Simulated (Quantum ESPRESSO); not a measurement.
# CdI2: optical spectrum from first principles

Aim: the dielectric function of CdI2, and the optical constants that follow from it. The cell comes from an older database entry, whose edges can differ from later determinations, mostly by under a per cent.

Program: Quantum ESPRESSO 7.5. Level of theory: DFT, PBE, plane waves with norm-conserving potentials (PseudoDojo), scalar-relativistic, independent-particle optical response without local fields and without the non-local commutator. Results are calculated unless marked as measured.

## (1) The starting structure

It takes space group P-3m1 (No. 164, trigonal). Conventional cell: a = 4.244 Å, b = 4.244 Å, c = 6.859 Å, α = 90.00°, β = 90.00°, γ = 120.00°. Nearest to I lie 3 Cd at 2.99 Å. Cd has 6 I at 2.99 Å nearest. Farther neighbours and most contacts between anions are not listed.

## (2) Ground state

The self-consistent density comes first; it also tells whether there is a gap, which decides the occupations and the need for a Drude term.

This step: DFT, PBE, plane waves with norm-conserving potentials (PseudoDojo), scalar-relativistic, ground state (Quantum ESPRESSO 7.5).

File scf.in:

```
&control
  calculation = 'scf'
  prefix = 'x'
  outdir = './tmp'
  pseudo_dir = './'
  verbosity = 'high'
/
&system
  ibrav = 0
  nat = 3
  ntyp = 2
  ecutwfc = 90
  occupations = 'smearing'
  smearing = 'fd'
  degauss = 0.003675
  nbnd = 21
/
&electrons
  conv_thr = 1e-09
  electron_maxstep = 100
/
ATOMIC_SPECIES
  I 1.0 I.upf
  Cd 1.0 Cd.upf
CELL_PARAMETERS angstrom
  4.244000000022 0.000000000000 0.000000000000
  -2.122000000011 3.675411813681 0.000000000000
  0.000000000000 0.000000000000 6.859000000000
ATOMIC_POSITIONS crystal
  I 0.666666666667 0.333333333333 0.750800000000
  I 0.333333333333 0.666666666667 0.249200000000
  Cd 0.000000000000 0.000000000000 0.000000000000
K_POINTS automatic
  6 6 4 0 0 0
```

Command:

```
$ mpirun -n 4 pw.x -nk 4 -in scf.in
```

The program printed:

```text
for quantum simulation of materials; please cite

     using ibrav=0 with symmetry is DISCOURAGED, use correct ibrav instead

     G-vector sticks info
     --------------------
     sticks:   dense  smooth     PW     G-vecs:    dense   smooth      PW
     Sum        1597    1597    439                83167    83167   12407

     Using Slab Decomposition

     bravais-lattice index     =            0
     lattice parameter (alat)  =       8.0200  a.u.
     unit-cell volume          =     722.0026 (a.u.)^3
     number of atoms/cell      =            3
     number of atomic types    =            2
     number of electrons       =        34.00
     number of Kohn-Sham states=           21
     kinetic-energy cutoff     =      90.0000  Ry
     charge density cutoff     =     360.0000  Ry
     scf convergence threshold =      1.0E-09
     mixing beta               =       0.7000
     number of iterations used =            8  plain     mixing
     Exchange-correlation= PBE
                           (   1   4   3   4   0   0   0)

     celldm(1)=   8.019998  celldm(2)=   0.000000  celldm(3)=   0.000000
     celldm(4)=   0.000000  celldm(5)=   0.000000  celldm(6)=   0.000000

     crystal axes: (cart. coord. in units of alat)
               a(1) = (   1.000000   0.000000   0.000000 )
               a(2) = (  -0.500000   0.866025   0.000000 )
               a(3) = (   0.000000   0.000000   1.616164 )

     reciprocal axes: (cart. coord. in units 2 pi/alat)
               b(1) = (  1.000000  0.577350 -0.000000 )
               b(2) = (  0.000000  1.154701  0.000000 )
               b(3) = (  0.000000 -0.000000  0.618749 )

     ./I.upf
     Pseudo is Norm-conserving + core correction, Zval =  7.0
     Generated using ONCVPSP code by D. R. Hamann
     Using radial grid of 1196 points,  6 beta functions with:
                l(1) =   0
                l(2) =   0
                l(3) =   1
                l(4) =   1
                l(5) =   2
                l(6) =   2

     ./Cd.upf
     Pseudo is Norm-conserving + core correction, Zval = 20.0
     Generated using ONCVPSP code by D. R. Hamann
     Using radial grid of 1368 points,  6 beta functions with:
                l(1) =   0
                l(2) =   0
                l(3) =   1
                l(4) =   1
                l(5) =   2
                l(6) =   2

     atomic species   valence    mass     pseudopotential
     I                 7.00     1.00000     I ( 1.00)
     Cd               20.00     1.00000     Cd( 1.00)

     12 Sym. Ops., with inversion, found

                                    s                        frac. trans.

     [... symmetry matrices left out ...]
   Cartesian axes

     site n.     atom                  positions (alat units)
         1        I      tau(   1) = (   0.5000000   0.2886751   1.2134159  )
         2        I      tau(   2) = (  -0.0000000   0.5773503   0.4027481  )
         3        Cd     tau(   3) = (   0.0000000   0.0000000   0.0000000  )

   Crystallographic axes

     site n.     atom                  positions (cryst. coord.)
         1        I      tau(   1) = (  0.6666667  0.3333333  0.7508000  )
         2        I      tau(   2) = (  0.3333333  0.6666667  0.2492000  )
         3        Cd     tau(   3) = (  0.0000000  0.0000000  0.0000000  )

     number of k points=    24  Fermi-Dirac smearing, width (Ry)=  0.0037
                       cart. coord. in units 2pi/alat
        k(    1) = (   0.0000000   0.0000000   0.0000000), wk =   0.0138889
        k(    2) = (   0.0000000   0.0000000   0.1546873), wk =   0.0277778
        k(    3) = (   0.0000000   0.0000000  -0.3093745), wk =   0.0138889
        k(    4) = (   0.0000000   0.1924501   0.0000000), wk =   0.0833333
        k(    5) = (   0.0000000   0.1924501   0.1546873), wk =   0.0833333
        k(    6) = (   0.0000000   0.1924501  -0.3093745), wk =   0.0833333
        k(    7) = (   0.0000000   0.3849002   0.0000000), wk =   0.0833333
        k(    8) = (   0.0000000   0.3849002   0.1546873), wk =   0.0833333
        k(    9) = (   0.0000000   0.3849002  -0.3093745), wk =   0.0833333
        k(   10) = (   0.0000000  -0.5773503   0.0000000), wk =   0.0416667
        k(   11) = (   0.0000000  -0.5773503   0.1546873), wk =   0.0833333
        k(   12) = (   0.0000000  -0.5773503  -0.3093745), wk =   0.0416667
        k(   13) = (   0.1666667   0.2886751   0.0000000), wk =   0.0833333
        k(   14) = (   0.1666667   0.2886751   0.1546873), wk =   0.1666667
        k(   15) = (   0.1666667   0.2886751  -0.3093745), wk =   0.0833333
        k(   16) = (   0.1666667   0.4811252   0.0000000), wk =   0.1666667
[...]
cryst. coord.
[...]
k(   17) = (   0.1666667   0.3333333   0.2500000), wk =   0.1666667
        k(   18) = (   0.1666667   0.3333333  -0.5000000), wk =   0.1666667
        k(   19) = (   0.3333333   0.3333333   0.0000000), wk =   0.0277778
        k(   20) = (   0.3333333   0.3333333   0.2500000), wk =   0.0555556
        k(   21) = (   0.3333333   0.3333333  -0.5000000), wk =   0.0277778
        k(   22) = (   0.0000000   0.1666667  -0.2500000), wk =   0.0833333
        k(   23) = (   0.0000000   0.3333333  -0.2500000), wk =   0.0833333
        k(   24) = (  -0.1666667   0.5000000  -0.2500000), wk =   0.1666667

     Dense  grid:    83167 G-vectors     FFT dimensions: (  50,  50,  80)

     Initial potential from superposition of free atoms

     starting charge      33.9996, renormalised to      34.0000
     Starting wfcs are   18 randomized atomic wfcs +    3 random wfcs

     Self-consistent Calculation

     iteration #  1     ecut=    90.00 Ry     beta= 0.70
     Davidson diagonalization with overlap

            97 MiB given to the printing process from OS
            72 MiB allocation reported by mallinfo(arena+hblkhd)
------------------
     ethr =  1.00E-02,  avg # of iterations =  5.2

     Threshold (ethr) on eigenvalues was too large:
     Diagonalizing with lowered threshold

     Davidson diagonalization with overlap

           112 MiB given to the printing process from OS
            80 MiB allocation reported by mallinfo(arena+hblkhd)
------------------
     ethr =  2.40E-04,  avg # of iterations =  3.4

     total energy              =    -402.50607379 Ry
     estimated scf accuracy    <       0.07957530 Ry

     iteration #  2     ecut=    90.00 Ry     beta= 0.70
     Davidson diagonalization with overlap

           128 MiB given to the printing process from OS
           103 MiB allocation reported by mallinfo(arena+hblkhd)
------------------
     ethr =  2.34E-04,  avg # of iterations =  3.5

     total energy              =    -402.51986252 Ry
     estimated scf accuracy    <       0.09631020 Ry

     iteration #  3     ecut=    90.00 Ry     beta= 0.70
     Davidson diagonalization with overlap

           131 MiB given to the printing process from OS
           106 MiB allocation reported by mallinfo(arena+hblkhd)
------------------
     ethr =  2.34E-04,  avg # of iterations =  2.3

     total energy              =    -402.54095999 Ry
     estimated scf accuracy    <       0.00232911 Ry

     iteration #  4     ecut=    90.00 Ry     beta= 0.70
     Davidson diagonalization with overlap

           133 MiB given to the printing process from OS
           108 MiB allocation reported by mallinfo(arena+hblkhd)
------------------
     ethr =  6.85E-06,  avg # of iterations =  5.0

     total energy              =    -402.54153470 Ry
     estimated scf accuracy    <       0.00022279 Ry

     iteration #  5     ecut=    90.00 Ry     beta= 0.70
     Davidson diagonalization with overlap

           135 MiB given to the printing process from OS
           111 MiB allocation reported by mallinfo(arena+hblkhd)
------------------
     ethr =  6.55E-07,  avg # of iterations =  3.4

     total energy              =    -402.54158355 Ry
     estimated scf accuracy    <       0.00000936 Ry

     iteration #  6     ecut=    90.00 Ry     beta= 0.70
     Davidson diagonalization with overlap

           138 MiB given to the printing process from OS
           113 MiB allocation reported by mallinfo(arena+hblkhd)
------------------
     ethr =  2.75E-08,  avg # of iterations =  2.5

     total energy              =    -402.54158502 Ry
     estimated scf accuracy    <       0.00000017 Ry

     iteration #  7     ecut=    90.00 Ry     beta= 0.70
     Davidson diagonalization with overlap

           141 MiB given to the printing process from OS
           116 MiB allocation reported by mallinfo(arena+hblkhd)
------------------
     ethr =  4.90E-10,  avg # of iterations =  3.5

     total energy              =    -402.54158509 Ry
     estimated scf accuracy    <       0.00000002 Ry

     iteration #  8     ecut=    90.00 Ry     beta= 0.70
     Davidson diagonalization with overlap

           144 MiB given to the printing process from OS
           118 MiB allocation reported by mallinfo(arena+hblkhd)
------------------
     ethr =  4.90E-11,  avg # of iterations =  2.2

     total energy              =    -402.54158510 Ry
     estimated scf accuracy    <          1.6E-09 Ry

     iteration #  9     ecut=    90.00 Ry     beta= 0.70
     Davidson diagonalization with overlap

           146 MiB given to the printing process from OS
           121 MiB allocation reported by mallinfo(arena+hblkhd)
------------------
     ethr =  4.85E-12,  avg # of iterations =  2.1

     End of self-consistent calculation

          k = 0.0000 0.0000 0.0000 ( 10347 PWs)   bands (ev):

   -96.7815 -57.8465 -57.8465 -57.8418  -7.3789  -6.6685  -2.8424  -2.8424
    -2.7256  -2.6416  -2.6416   1.0044   4.4355   4.4355   4.5896   4.5896
     4.6132   7.2361   9.2111  11.1173  11.1173

     occupation numbers
     1.0000   1.0000   1.0000   1.0000   1.0000   1.0000   1.0000   1.0000
     1.0000   1.0000   1.0000   1.0000   1.0000   1.0000   1.0000   1.0000
     1.0000   0.0000   0.0000   0.0000   0.0000

          k = 0.0000 0.0000 0.1547 ( 10365 PWs)   bands (ev):

   -96.7815 -57.8465 -57.8465 -57.8419  -7.3102  -6.7623  -2.8423  -2.8423
    -2.7201  -2.6416  -2.6416   1.3005   3.9045   4.3595   4.3595   4.6774
     4.6774   7.8396   9.2490  11.0063  11.0063

     occupation numbers
     1.0000   1.0000   1.0000   1.0000   1.0000   1.0000   1.0000   1.0000
     1.0000   1.0000   1.0000   1.0000   1.0000   1.0000   1.0000   1.0000
     1.0000   0.0000   0.0000   0.0000   0.0000

          k = 0.0000 0.0000-0.3094 ( 10420 PWs)   bands (ev):

   -96.7816 -57.8465 -57.8465 -57.8419  -7.2065  -6.8906  -2.8422  -2.8422
    -2.7147  -2.6418  -2.6418   1.7595   3.1552   4.3127   4.3127   4.7361
     4.7361   8.3638   9.2629  10.9053  10.9053

     occupation numbers
     1.0000   1.0000   1.0000   1.0000   1.0000   1.0000   1.0000   1.0000
     1.0000   1.0000   1.0000   1.0000   1.0000   1.0000   1.0000   1.0000
     1.0000   0.0000   0.0000   0.0000   0.0000

     [... further k points left out ...]

     the Fermi energy is     6.0216 ev

!    total energy              =    -402.54158510 Ry
     estimated scf accuracy    <          5.1E-11 Ry
     smearing contrib. (-TS)   =      -0.00000000 Ry
     internal energy E=F+TS    =    -402.54158510 Ry

     The total energy is F=E-TS. E is the sum of the following terms:
     one-electron contribution =    -331.81954792 Ry
     hartree contribution      =     172.94509487 Ry
     xc contribution           =     -64.39369739 Ry
     ewald contribution        =    -179.27343466 Ry

     convergence has been achieved in   9 iterations

     XML data file, charge density, pseudopotentials, collected wavefunctions

                                        0.00s GPU  (     251 calls)

=------------------------------------------------------------------------------=
   JOB DONE.
=------------------------------------------------------------------------------=
```

It took 20 s on 4 MPI ranks of Arm Neoverse V2, shared host; peak memory 0.14 GiB; 78 s of CPU time.

Numbers from this step:

* total energy: -402.5 Ry
* gap on the k-mesh: 2.403 eV
* direct gap on the mesh: 2.623 eV

There is a gap, 2.40 eV on this mesh (points off the mesh can give less), so no carriers' term is needed.

(Continued in part 2 of 3.)

[Machine, clock, banner and «Message from routine» lines are left out of the logs.]

[Logs are printed without paths, hosts, clocks, repeated set-up lines and the standing remarks that a program may print on its own settings, such as how far it seeks lower states.]

[Hosts, paths, dates, database ids (printed as entryN), source tags and the programs' standing remarks are cut or masked in the printed files.]
